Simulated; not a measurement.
# YN (Fm-3m): relaxation for a chemical potential

Aim: the relaxed structure and energy per atom of YN (Fm-3m), a reference for formation energies.

Calculated with an electronic-structure code; plane-wave PAW DFT, r2SCAN; relaxation of a reference phase for chemical potentials; PAW set soft_1.

## Step 1: The structure

It takes space group Fm-3m (No. 225, cubic). The conventional cell has a = 4.897 Å, b = 4.897 Å, c = 4.897 Å, α = 90.00°, β = 90.00°, γ = 90.00°. Y has 6 N at 2.45 Å nearest. Nearest to N lie 6 Y at 2.45 Å. Farther neighbours and most contacts between anions are not listed.

## Step 2: Reference phase

Cell and atoms are relaxed together, until forces and stress fall under their thresholds.

File r2scan/input.yaml:

```yaml
crystal:
  lattice:
    - [0.0, 2.4483615, 2.4483615]
    - [2.4483615, 0.0, 2.4483615]
    - [2.4483615, 2.4483615, 0.0]
  atoms:
    - { symbol: "Y", position: [0.0, 0.0, 0.0] }
    - { symbol: "N", position: [0.5, 0.5, 0.5] }
basis:
  ecutwfc: 500
  xc_grid: 2
hamiltonian:
  xc: r2scan
  pseudopotentials: { kind: paw, paw: { folder: soft_1 } }
kpoints:
  mp_grid: { grid: [14, 14, 14] }
scf:
  occupations: { method: fermi_dirac, width: 0.05 }
  max_iter: 150
output:
  forces: true
  stress: true
relax:
  f_tol: 0.01
  max_steps: 60
  cell: {}
checkpoint:
  write: "../r2scan.run"
  compress: false
  write_wavefunctions: false
  write_every: 100000
```

On the command line:

```
> dft run input.yaml --threads 4 --pin off --max-ram 6594MiB --backend cpu --events-out ev --progress --plain --runs-dir out
```

Numbers of over 12 decimals in the logs are rounded to 6 here.

The log of the run:

```text
[... repeated set-up lines and file paths are left out, and long positions are rounded to six places ...]
Engine: dft, aarch64-unknown-linux-gnu
Pseudopotentials: kind: paw
Pseudopotential: Y, paw, valence charge 11, recommended cutoff 500 eV (meta_gga), soft_1/Y.paw
Pseudopotential: N, paw, valence charge 5, recommended cutoff 500 eV (meta_gga), soft_1/N.paw
Functional definition: r2SCAN
  parameter k0 = 0.174
  parameter k1 = 0.065
  parameter a1 = 4.9479
  exchange = r2scan_x(k0 = k0, k1 = k1, a1 = a1)
  correlation = r2scan_c
Crystal: 2 atoms, lattice volume = 29.353 Å³
Basis set: ecut = 500 eV, 725 PW (Γ), exchange–correlation on 54×54×54 points (8 copies of the dense FFT grid, shifted against one another)
Bands: 12, of which v1, the nominal top of the filled ones, is band 8 counted from 1 (7 counted from 0)
Symmetry: 48 space group operations
Space group: Fm-3m (ITA 225), of the structure as read, at distance tolerance 3.1e-5 Å
k-points: 104 of 2744
Non-local potential: Y, projectors of the file, l = 0: 3, l = 1: 2, l = 2: 2, l = 3: 1
Non-local potential: N, projectors of the file, l = 0: 2, l = 1: 2, l = 2: 1
PAW form: soft (Blöchl's): semilocal exchange-correlation on the pseudo side does not see the compensation charge
PAW frozen core: Y, regenerated for the run's functional (the file was generated under x = pbe(κ = 0.804, μ = 0.219515), c = pbe(β = 0.066725))
PAW frozen core: N, regenerated for the run's functional (the file was generated under x = pbe(κ = 0.804, μ = 0.219515), c = pbe(β = 0.066725))
PAW one-centre angular grid: Y, 590 points (default); XC on 160 Gauss nodes
PAW one-centre angular grid: N, 302 points (default); XC on 160 Gauss nodes
Initial density: superposition of atomic densities (chi_scale 0.1, normalization cell, long waves kept (reshape's long-wave potential 0.00 eV rms))
Initial wavefunctions: pseudopotential atomic-orbital guess
Functional: x = r2scan, c = r2scan; τ floored in thin density (d = 2e-4 eV/Å³)
SCF iter   1: F=—  HF=-4248.362259 eV  |F-HF|=—  |Δ(HF+E_count)|=         —  Δρ=5.26e-2  dr2=1.12e0  dr2_τ=1.77e-1  ethr=3.10e-3  ⟨swp⟩=5.5  Hψ=6524  notcnv=0
preconditioner: auto → none  [insulator: Δε(μ)=1.081 eV  Ē_g=18.091 eV  σ=0.050 eV  W_gap=1.00  n_scr=8 (ndim 8)  ℏωp=25.6 eV  f_vac=0.000  D(μ)=0.00/eV (n_scr^D=0)  ε∞_Penn≈3.0]
SCF iter   2: F=—  HF=-4248.552826 eV  |F-HF|=—  |Δ(HF+E_count)|=   1.91e-1  Δρ=5.04e-2  dr2=5.59e-1  dr2_τ=1.11e-1  ethr=3.10e-3  ⟨swp⟩=2.0  Hψ=2912  notcnv=0
SCF iter   3: F=—  HF=-4248.481983 eV  |F-HF|=—  |Δ(HF+E_count)|=   7.08e-2  Δρ=1.75e-2  dr2=8.33e-2  dr2_τ=6.04e-3  ethr=3.10e-3  ⟨swp⟩=2.0  Hψ=2008  notcnv=0
SCF iter   4: F=—  HF=-4248.496624 eV  |F-HF|=—  |Δ(HF+E_count)|=   1.46e-2  Δρ=3.24e-3  dr2=1.67e-3  dr2_τ=4.55e-4  ethr=5.21e-4  ⟨swp⟩=2.0  Hψ=1964  notcnv=0
SCF iter   5: F=—  HF=-4248.497273 eV  |F-HF|=—  |Δ(HF+E_count)|=   6.49e-4  Δρ=7.24e-4  dr2=1.15e-4  dr2_τ=1.02e-5  ethr=1.04e-5  ⟨swp⟩=2.4  Hψ=1854  notcnv=0
SCF iter   6: F=—  HF=-4248.497292 eV  |F-HF|=—  |Δ(HF+E_count)|=   1.93e-5  Δρ=2.04e-4  dr2=1.89e-5  dr2_τ=9.76e-7  ethr=7.22e-7  ⟨swp⟩=2.0  Hψ=1562  notcnv=0
SCF iter   7: F=—  HF=-4248.497290 eV  |F-HF|=—  |Δ(HF+E_count)|=   2.35e-6  Δρ=5.85e-5  dr2=1.53e-6  dr2_τ=1.26e-8  ethr=1.18e-7  ⟨swp⟩=2.0  Hψ=1432  notcnv=0
SCF iter   8: F=-4248.497290 eV  HF=-4248.497290 eV  |F-HF|=3.87e-8  |Δ(HF+E_count)|=   2.72e-7  Δρ=1.09e-5  dr2=5.29e-8  dr2_τ=7.58e-10  ethr=6.25e-10  ⟨swp⟩=3.5  Hψ=4466  notcnv=0
SCF 1 converged in 8 iterations: F = -4248.497290 eV  dr2 = 5.29e-8
  greatest PAW one-centre occupation: 0.996 electrons in one spin orbital (limit 2), on the Y atom at site 0 (counted from 0), in its partial waves of l = 0
relax step   1: F+E_penalty+E_count = -4248.49728966 eV  Δ(F+E_penalty+E_count) = +0.000e0 eV  max|allowed force component| = 5.062e-30 eV/Å  Δτ_max = 0.0000 Å  P = -0.109 GPa  Ω = 29.353 Å³  (8 SCF iters, dr2 threshold 1.00e-7 eV, accepted)
[... the SCF cycles and remarks between the steps are left out from here to the last step ...]
relax step   2: F+E_penalty+E_count = -4248.49730607 eV  Δ(F+E_penalty+E_count) = -1.641e-5 eV  max|allowed force component| = 2.419e-29 eV/Å  Δτ_max = 0.0000 Å  P = +0.129 GPa  Ω = 29.312 Å³  energy of the carried Pulay correction = +1.898e-5 eV  (5 SCF iters, dr2 threshold 2.95e-8 eV, rejected (line search))
relax step   3: F+E_penalty+E_count = -4248.49730473 eV  Δ(F+E_penalty+E_count) = -1.507e-5 eV  max|allowed force component| = 1.841e-30 eV/Å  Δτ_max = 0.0000 Å  P = -0.000 GPa  Ω = 29.334 Å³  energy of the carried Pulay correction = +8.682e-6 eV  (7 SCF iters, accepted)
Initial wavefunctions: pseudopotential atomic-orbital guess (no wavefunctions were taken with the density)
iter 1 solved again at ethr=1.30e-7 eV; its pass at ethr=3.10e-3 eV (dr2=2.08e-5 eV) is discarded
SCF iter   1: F=—  HF=-4248.497295 eV  |F-HF|=—  |Δ(HF+E_count)|=         —  Δρ=1.80e-6  dr2=1.77e-10  dr2_τ=6.51e-10  ethr=1.30e-7  ⟨swp⟩=3.4  Hψ=10280  notcnv=0
eigensolver tolerance schedule: the retry pair's looser diagonalisation over-reported the residual by 117830.56 of it (diagonalisation noise at an unbounded share of the residual, at the tolerance the schedule requests for it); [...]
SCF iter   2: F=—  HF=-4248.497295 eV  |F-HF|=—  |Δ(HF+E_count)|=   1.44e-7  Δρ=1.25e-6  dr2=3.04e-10  dr2_τ=6.70e-11  ethr=1.11e-12  ⟨swp⟩=2.8  Hψ=2567  notcnv=0
SCF iter   3: F=—  HF=-4248.497295 eV  |F-HF|=—  |Δ(HF+E_count)|=  3.55e-11  Δρ=6.63e-7  dr2=1.63e-11  dr2_τ=2.24e-11  ethr=1.00e-12  ⟨swp⟩=4.0  Hψ=5375  notcnv=0
SCF iter   4: F=-4248.497295 eV  HF=-4248.497295 eV  |F-HF|=9.09e-13  |Δ(HF+E_count)|=  3.18e-11  Δρ=1.52e-7  dr2=3.28e-12  dr2_τ=2.31e-12  ethr=1.00e-12  ⟨swp⟩=5.0  Hψ=4530  notcnv=0
SCF 4 converged in 4 iterations: F = -4248.497295 eV  dr2 = 3.28e-12
relax step   4: F+E_penalty+E_count = -4248.49729548 eV  Δ(F+E_penalty+E_count) = +9.242e-6 eV  max|allowed force component| = 3.008e-30 eV/Å  Δτ_max = 0.0000 Å  P = +0.000 GPa  Ω = 29.334 Å³  stress off target by 3.60e-5 GPa  SCF on the basis re-selected at this cell (its energy is not comparable with the rows above)  (4 SCF iters)
basis re-selected at this cell: Δ(F+E_penalty+E_count) = +9.242e-6 eV, ΔP = +0.000 GPa vs the last step (what re-selecting the basis moved, of the pressure what is left beyond the Pulay correction that the steps carried, after the strain that the cell walked [...]
SCF converged after 4 iterations
Free energy (F): -4248.497295 eV
Harris-Foulkes:  -4248.497295 eV  (|F-HF|=9.09e-13)
Internal energy: -4248.497288 eV  (E = F + TS)
E sigma→0 (E₀):  -4248.497292 eV
Entropy (-TS):   -0.000007 eV (-0.004 meV/atom)
Fermi energy:    12.128104 eV
--- Per-component energies (eV) ---
  E_band       = -61.078468
  E_kinetic    = 446.543310
  E_local      = -581.426947  (includes V_loc(G=0)·N_el)
  E_nonlocal   = 59.752383
  E_hartree    = 183.277732
  E_xc         = -235.284518
  E_vxc        = -316.632376  (∫ρ·V_xc dr)
  E_paw        = -2960.450865  (= ΣΔE_a)
  E_vpaw       = -53.209656  (= ΣTr[D̂ρ^β])
  E_aug_tail   = 0.000001  (compensation charges beyond the density's cutoff)
  E_vtau       = 17.339323  (kinetic-family band-sum trace: ∫τ·v_τ [+ j·A + Jᵃ·Aᵃ] dr)
  E_ewald      = -1160.724866
  E_core_change = -0.183517  (= ΣΔE_core)
  E_smearing   = -0.000007  (= −TS)
  E_closure    = -0.000000  (closes the sum)
  Σ components = -4248.497295   (vs F -4248.497295, Δ=0.00e0)
--- Forces (eV/Å), atoms counted from 1 ---
  atom   1  Y     -0.00000000     0.00000000    -0.00000000
  atom   2  N      0.00000000     0.00000000     0.00000000
  max |Σ_I F_I| component: 5.55e-30 eV/Å
--- Stress (GPa, compression-positive) ---
        0.000036      -0.000000      -0.000000
        0.000000       0.000036      -0.000000
       -0.000000      -0.000000       0.000036
  P = ⅓ Tr σ = 0.0000 GPa (0.000 kbar)
--- Relaxed structure (3 steps of the walk, 2 accepted, 1 SCFs on fresh bases) ---
  F+E_penalty+E_count = -4248.49729548 eV   max|allowed force component| = 3.008e-30 eV/Å   (the final SCF, on the basis selected at the relaxed cell)
  cell:  # Å, volume = 29.3345 Å³
    - [0, 2.447839, 2.447839]
    - [2.447839, 0, 2.447839]
    - [2.447839, 2.447839, 0]
  atoms:
    - { symbol: Y, position: [0, 0, 0] }
    - { symbol: N, position: [0.5, 0.5, 0.5] }
```

The job ended after 5.9 s (4 threads of Arm Neoverse V1, shared host; peak memory 0.44 GiB; 19 s of CPU time).

Little changed from the start: no atom moved by 0.005 Å and no cell edge by 0.1 %.

Numbers from this step:

| Item | Value |
| --- | --- |
| energy per atom on the program's zero | -2124.2486 eV |

## Step 3: Results

```json
{"formation energy from Y (hcp) and N (N2 molecule)": "-1.978 eV/atom", "volume per atom, start and end": "14.68 and 14.67 Å³", "cell vectors at the end, lengths": "3.462, 3.462, 3.462 Å"}
```

The energy per atom is on the program's own zero and has a meaning only in differences between runs alike.

[Logs are printed without paths, hosts, clocks, repeated set-up lines and the standing remarks that a program may print on its own settings, such as how far it seeks lower states.]

[Elemental Th, Pa, Ac and Ra were run at their measured lattice, without relaxation.]

[Hosts, paths, dates, database ids (printed as entryN), source tags and the programs' standing remarks are cut or masked in the printed files.]
